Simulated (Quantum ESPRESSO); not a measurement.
# Simulated XPS, UPS and emission spectra of TiCo, part 6 of 15

Aim: the valence spectrum of TiCo from He I to hard X-rays, and which orbitals make each feature.

Quantum ESPRESSO 7.5; DFT, PBEsol, plane waves, ultrasoft GBRV pseudopotentials, scalar-relativistic (the session's first sound run).

So far. Step 5 (The base run: bands): Of the bands kept, 5 cross the Fermi level on this path, both spins counted. Step 6 (With LDA: self-consistent run): The run ends at a pressure of -15.46 GPa.

### 7. With LDA: levels for the DOS

Level of this step: DFT, LDA, plane waves, ultrasoft GBRV pseudopotentials, scalar-relativistic (Quantum ESPRESSO).

The levels for the density of states are solved on the fixed potential, without another SCF cycle.

nscf.in

```
&control
  calculation = 'nscf'
  prefix = 'pes'
  outdir = './tmp'
  pseudo_dir = './pp'
  verbosity = 'high'
/
&system
  ibrav = 0
  nat = 2
  ntyp = 2
  ecutwfc = 40.0
  ecutrho = 200.0
  occupations = 'smearing'
  nbnd = 24
  smearing = 'fd'
  degauss = 0.00367
  nspin = 2
  starting_magnetization(1) = 0.118
  starting_magnetization(2) = 0.083
/
&electrons
  conv_thr = 1.2e-08
  mixing_beta = 0.3
  electron_maxstep = 120
  diago_full_acc = .true.
/
ATOMIC_SPECIES
Co 58.9332 co_lda_v1.2.uspp.F.UPF
Ti 47.8670 ti_lda_v1.4.uspp.F.UPF
CELL_PARAMETERS angstrom
 2.986110990 0.000000000 0.000000000
 0.000000000 2.986110990 0.000000000
 0.000000000 0.000000000 2.986110990
ATOMIC_POSITIONS crystal
Co 0.500000000 0.500000000 0.500000000
Ti 0.000000000 0.000000000 0.000000000
K_POINTS automatic
20 20 20 0 0 0
```

Run with:

```
$ OMP_NUM_THREADS=1 mpirun -n 4 pw.x -nk 4 -in nscf.in > nscf.out
```

Output:

```text
[banner, memory and clock lines left out]
Program PWSCF v.7.5 starts

          URL

     Atomic positions and unit cell read from directory:
     ./tmp/pes.save/

     Message from routine setup:
     using ibrav=0 with symmetry is DISCOURAGED, use correct ibrav instead

     G-vector sticks info

     bravais-lattice index     =            0
     lattice parameter (alat)  =       5.6429  a.u.
     unit-cell volume          =     179.6861 (a.u.)^3
     number of atoms/cell      =            2
     number of atomic types    =            2
     number of electrons       =        29.00
     number of Kohn-Sham states=           24
     kinetic-energy cutoff     =      40.0000  Ry
     charge density cutoff     =     200.0000  Ry
     Exchange-correlation=  SLA  PZ   NOGX NOGC
                           (   1   1   0   0   0   0   0)

     celldm(1)=   5.642932  celldm(2)=   0.000000  celldm(3)=   0.000000
     celldm(4)=   0.000000  celldm(5)=   0.000000  celldm(6)=   0.000000

     crystal axes: (cart. coord. in units of alat)
               a(1) = (   1.000000   0.000000   0.000000 )
               a(2) = (   0.000000   1.000000   0.000000 )
               a(3) = (   0.000000   0.000000   1.000000 )

     reciprocal axes: (cart. coord. in units 2 pi/alat)
               b(1) = (  1.000000  0.000000  0.000000 )
               b(2) = (  0.000000  1.000000  0.000000 )
               b(3) = (  0.000000  0.000000  1.000000 )

     PseudoPot. # 1 for Co read from file:
     ./pp/co_lda_v1.2.uspp.F.UPF
     Pseudo is Ultrasoft + core correction, Zval = 17.0
     Generated by new atomic code, or converted to UPF format
     Using radial grid of  863 points,  6 beta functions with:
                l(1) =   0
                l(2) =   0
                l(3) =   1
                l(4) =   1
                l(5) =   2
                l(6) =   2
     Q(r) pseudized with  8 coefficients,  rinner =    1.200   1.200   1.200
                                                       1.200   1.200

     PseudoPot. # 2 for Ti read from file:
     ./pp/ti_lda_v1.4.uspp.F.UPF
     Pseudo is Ultrasoft + core correction, Zval = 12.0
     Generated by new atomic code, or converted to UPF format
     Using radial grid of  851 points,  6 beta functions with:
                l(1) =   0
                l(2) =   0
                l(3) =   1
                l(4) =   1
                l(5) =   2
                l(6) =   2
     Q(r) pseudized with  6 coefficients,  rinner =    1.000   1.000   1.000
                                                       1.000   1.000

     atomic species   valence    mass     pseudopotential
     Co               17.00    58.93320     Co( 1.00)
     Ti               12.00    47.86700     Ti( 1.00)

     Starting magnetic structure
     atomic species   magnetization
     Co              0.118
     Ti              0.083

     48 Sym. Ops., with inversion, found

                                    s                        frac. trans.

      isym =  1     identity

 cryst.   s( 1) = (     1          0          0      )
                  (     0          1          0      )
                  (     0          0          1      )

 cart.    s( 1) = (  1.0000000  0.0000000  0.0000000 )
                  (  0.0000000  1.0000000  0.0000000 )
                  (  0.0000000  0.0000000  1.0000000 )

      isym =  2     180 deg rotation - cart. axis [0,0,1]

 cryst.   s( 2) = (    -1          0          0      )
                  (     0         -1          0      )
                  (     0          0          1      )

 cart.    s( 2) = ( -1.0000000  0.0000000  0.0000000 )
                  (  0.0000000 -1.0000000  0.0000000 )
                  (  0.0000000  0.0000000  1.0000000 )

      isym =  3     180 deg rotation - cart. axis [0,1,0]

 cryst.   s( 3) = (    -1          0          0      )
                  (     0          1          0      )
                  (     0          0         -1      )

 cart.    s( 3) = ( -1.0000000  0.0000000  0.0000000 )
                  (  0.0000000  1.0000000  0.0000000 )
                  (  0.0000000  0.0000000 -1.0000000 )

      isym =  4     180 deg rotation - cart. axis [1,0,0]

 cryst.   s( 4) = (     1          0          0      )
                  (     0         -1          0      )
                  (     0          0         -1      )

 cart.    s( 4) = (  1.0000000  0.0000000  0.0000000 )
                  (  0.0000000 -1.0000000  0.0000000 )
                  (  0.0000000  0.0000000 -1.0000000 )

      isym =  5     180 deg rotation - cart. axis [1,1,0]

 cryst.   s( 5) = (     0          1          0      )
[...]
cart.    s( 5) = (  0.0000000  1.0000000  0.0000000 )
[...]
isym =  6     180 deg rotation - cart. axis [1,-1,0]

 cryst.   s( 6) = (     0         -1          0      )
[...]
cart.    s( 6) = (  0.0000000 -1.0000000  0.0000000 )
[...]
isym =  7      90 deg rotation - cart. axis [0,0,-1]

 cryst.   s( 7) = (     0         -1          0      )
[...]
cart.    s( 7) = (  0.0000000  1.0000000  0.0000000 )
[...]
isym =  8      90 deg rotation - cart. axis [0,0,1]

 cryst.   s( 8) = (     0          1          0      )
[...]
cart.    s( 8) = (  0.0000000 -1.0000000  0.0000000 )
[...]
isym =  9     180 deg rotation - cart. axis [1,0,1]

 cryst.   s( 9) = (     0          0          1      )
[...]
cart.    s( 9) = (  0.0000000  0.0000000  1.0000000 )
[...]
isym = 10     180 deg rotation - cart. axis [-1,0,1]

 cryst.   s(10) = (     0          0         -1      )
[...]
cart.    s(10) = (  0.0000000  0.0000000 -1.0000000 )
[...]
isym = 11      90 deg rotation - cart. axis [0,1,0]

 cryst.   s(11) = (     0          0         -1      )
[...]
cart.    s(11) = (  0.0000000  0.0000000  1.0000000 )
[...]
isym = 12      90 deg rotation - cart. axis [0,-1,0]

 cryst.   s(12) = (     0          0          1      )
[...]
cart.    s(12) = (  0.0000000  0.0000000 -1.0000000 )
[...]
isym = 13     180 deg rotation - cart. axis [0,1,1]

 cryst.   s(13) = (    -1          0          0      )
[...]
cart.    s(13) = ( -1.0000000  0.0000000  0.0000000 )
[...]
isym = 14     180 deg rotation - cart. axis [0,1,-1]

 cryst.   s(14) = (    -1          0          0      )
[...]
cart.    s(14) = ( -1.0000000  0.0000000  0.0000000 )
[...]
Dynamical RAM for          <psi|beta>:       0.01 MB

     Dynamical RAM for                 psi:       0.56 MB

     Dynamical RAM for                hpsi:       0.56 MB

     Dynamical RAM for                spsi:       0.56 MB

     Dynamical RAM for      wfcinit/wfcrot:       0.58 MB

     Dynamical RAM for           addusdens:       6.36 MB

     Check: negative core charge=   -0.000039
     Generating pointlists ...
     new r_m :   0.3572 (alat units)  2.0159 (a.u.) for type    1
     new r_m :   0.3572 (alat units)  2.0159 (a.u.) for type    2

     The potential is recalculated from file :
     ./tmp/pes.save/charge-density

     negative rho (up, down):  7.873E-04 7.874E-04
     Starting wfcs are   23 randomized atomic wfcs +    1 random wfcs

     Band Structure Calculation
     Davidson diagonalization with overlap

     Computing kpt #:     1  of   143 on this pool

     Computing kpt #:     2  of   143 on this pool

     Computing kpt #:     3  of   143 on this pool

     Computing kpt #:     4  of   143 on this pool

     Computing kpt #:     5  of   143 on this pool

     Computing kpt #:     6  of   143 on this pool

     Computing kpt #:     7  of   143 on this pool

     Computing kpt #:     8  of   143 on this pool

     Computing kpt #:     9  of   143 on this pool

     Computing kpt #:    10  of   143 on this pool

     Computing kpt #:    11  of   143 on this pool

     Computing kpt #:    12  of   143 on this pool

     Computing kpt #:    13  of   143 on this pool

     Computing kpt #:    14  of   143 on this pool

     Computing kpt #:    15  of   143 on this pool

     Computing kpt #:    16  of   143 on this pool

[...]
Computing kpt #:   136  of   143 on this pool

     Computing kpt #:   137  of   143 on this pool

     Computing kpt #:   138  of   143 on this pool

     Computing kpt #:   139  of   143 on this pool

     Computing kpt #:   140  of   143 on this pool

     Computing kpt #:   141  of   143 on this pool

     Computing kpt #:   142  of   143 on this pool

     Computing kpt #:   143  of   143 on this pool

     ethr =  4.14E-11,  avg # of iterations = 18.1

     End of band structure calculation

 ------ SPIN UP ------------

          k = 0.0000 0.0000 0.0000 (   751 PWs)   bands (ev):

   -78.0177 -41.7163 -41.7163 -41.7163 -40.3967 -16.8041 -16.8041 -16.8041
     8.5333  12.4150  12.4150  14.7280  14.7280  14.7280  16.9482  16.9482
    18.9004  18.9004  18.9004  25.0916  25.0916  25.0916  31.7334  31.7334

     occupation numbers
     1.0000   1.0000   1.0000   1.0000   1.0000   1.0000   1.0000   1.0000
     1.0000   1.0000   1.0000   1.0000   1.0000   1.0000   0.0000   0.0000
     0.0000   0.0000   0.0000   0.0000   0.0000   0.0000   0.0000   0.0000

          k = 0.0000 0.0000 0.0500 (   747 PWs)   bands (ev):

   -78.0177 -41.7173 -41.7163 -41.7163 -40.3955 -16.8118 -16.8035 -16.8035
     8.5832  12.4373  12.4383  14.7245  14.7245  14.7372  16.9224  16.9585
    18.8288  18.8288  18.8889  24.8413  25.2122  25.2122  31.7091  31.8979

     occupation numbers
     1.0000   1.0000   1.0000   1.0000   1.0000   1.0000   1.0000   1.0000
     1.0000   1.0000   1.0000   1.0000   1.0000   1.0000   0.0000   0.0000
     0.0000   0.0000   0.0000   0.0000   0.0000   0.0000   0.0000   0.0000

          k = 0.0000 0.0000 0.1000 (   759 PWs)   bands (ev):

   -78.0176 -41.7202 -41.7161 -41.7161 -40.3919 -16.8343 -16.8020 -16.8020
     8.7317  12.5038  12.5053  14.7149  14.7149  14.7643  16.8456  16.9865
    18.6320  18.6320  18.8553  24.1964  25.5562  25.5562  31.6371  32.2484

     occupation numbers
     1.0000   1.0000   1.0000   1.0000   1.0000   1.0000   1.0000   1.0000
[...]
k = 0.0000 0.0000 0.1500 (   759 PWs)   bands (ev):

[...]
occupation numbers
[...]
k = 0.0000 0.0000 0.2000 (   771 PWs)   bands (ev):

[...]
occupation numbers
[...]
k = 0.0000 0.0000 0.2500 (   767 PWs)   bands (ev):

[...]
occupation numbers
[...]
k = 0.0000 0.0000 0.3000 (   775 PWs)   bands (ev):

[...]
occupation numbers
[...]
k = 0.0000 0.0000 0.3500 (   784 PWs)   bands (ev):

[...]
occupation numbers
[...]
k = 0.0000 0.0000 0.4000 (   776 PWs)   bands (ev):

[...]
occupation numbers
[...]
k = 0.0000 0.0000 0.4500 (   780 PWs)   bands (ev):

[...]
occupation numbers
[...]
k = 0.0000 0.0000-0.5000 (   804 PWs)   bands (ev):

[...]
occupation numbers
[...]
k = 0.0000 0.0500 0.0500 (   748 PWs)   bands (ev):

[...]
occupation numbers
[...]
k = 0.0000 0.0500 0.1000 (   755 PWs)   bands (ev):

[...]
occupation numbers
[...]
k = 0.0000 0.0500 0.1500 (   762 PWs)   bands (ev):

[...]
occupation numbers
[...]
k = 0.0000 0.0500 0.2000 (   768 PWs)   bands (ev):

[...]
occupation numbers
[...]
k = 0.0000 0.0500 0.2500 (   764 PWs)   bands (ev):

[...]
occupation numbers
[...]
k = 0.0000 0.0500 0.3000 (   775 PWs)   bands (ev):

[...]
k = 0.0000 0.0500-0.5000 (   780 PWs)   bands (ev):

[...]
0.0000   0.0000   0.0000   0.0000   
[... cut ...]

[...]
k = 0.0500 0.2500-0.5000 (   774 PWs)   bands (ev):

[...]
k = 0.0500 0.3000-0.5000 (   776 PWs)   bands (ev):

[...]
k = 0.0500 0.3500-0.5000 (   772 PWs)   bands (ev):

[...]
k = 0.0500 0.4000-0.5000 (   768 PWs)   bands (ev):

[...]
k = 0.0500 0.4500-0.5000 (   774 PWs)   bands (ev):

[...]
k = 0.0500-0.5000-0.5000 (   768 PWs)   bands (ev):

[...]
k = 0.1000 0.1000-0.5000 (   764 PWs)   bands (ev):

[...]
k = 0.1000 0.1500 0.1500 (   768 PWs)   bands (ev):

[...]
k = 0.1000 0.1500 0.2000 (   769 PWs)   bands (ev):

[...]
occupation numbers
[...]
k = 0.1000 0.1500 0.2500 (   769 PWs)   bands (ev):

[...]
occupation numbers
[...]
k = 0.1000 0.1500 0.3000 (   768 PWs)   bands (ev):

[...]
occupation numbers
[...]
k = 0.1000 0.1500 0.3500 (   771 PWs)   bands (ev):

[...]
occupation numbers
[...]
k = 0.1000 0.1500 0.4000 (   768 PWs)   bands (ev):

[...]
occupation numbers
[...]
k = 0.1000 0.1500 0.4500 (   773 PWs)   bands (ev):

[...]
occupation numbers
[...]
k = 0.1000 0.1500-0.5000 (   772 PWs)   bands (ev):

[...]
12.2672  12.7099  13.7885  14.2176  14.6077  14.6531  16.0721  16.1858
    16.8232  17.9932  18.4878  20.0350  28.2765  29.5503  29.7964  31.1466

     occupation numbers
     1.0000   1.0000   1.0000   1.0000   1.0000   1.0000   1.0000   1.0000
     1.0000   1.0000   1.0000   1.0000   1.0000   1.0000   0.8759   0.4200
     0.0000   0.0000   0.0000   0.0000   0.0000   0.0000   0.0000   0.0000

          k = 0.1000 0.2000 0.2000 (   770 PWs)   bands (ev):

   -78.0168 -41.7310 -41.7241 -41.7177 -40.3632 -16.9050 -16.8927 -16.8165
    10.1708  13.0310  13.1817  14.3624  14.4480  14.8467  16.7604  16.9834
    17.3112  17.7390  18.5208  23.2992  24.6959  26.7262  32.4577  33.9892

     occupation numbers
     1.0000   1.0000   1.0000   1.0000
```

Wall time 18 s (4 MPI ranks of Arm Neoverse V1, shared host); 73 s of CPU time.

(Continued in part 7 of 15.)

[Logs are printed without paths, hosts, clocks, repeated set-up lines and the standing remarks that a program may print on its own settings, such as how far it seeks lower states.]

[Hosts, paths, dates, database ids (printed as entryN), source tags and the programs' standing remarks are cut or masked in the printed files.]

[Maps of the electrostatic potential energy from the unnamed code leave out the sawtooth potential of an applied field or a dipole correction, so their vacuum need not be flat; work functions include it.]

[Peak lists hold at most the 14 tallest peaks of each spectrum; further lines can be left out.]
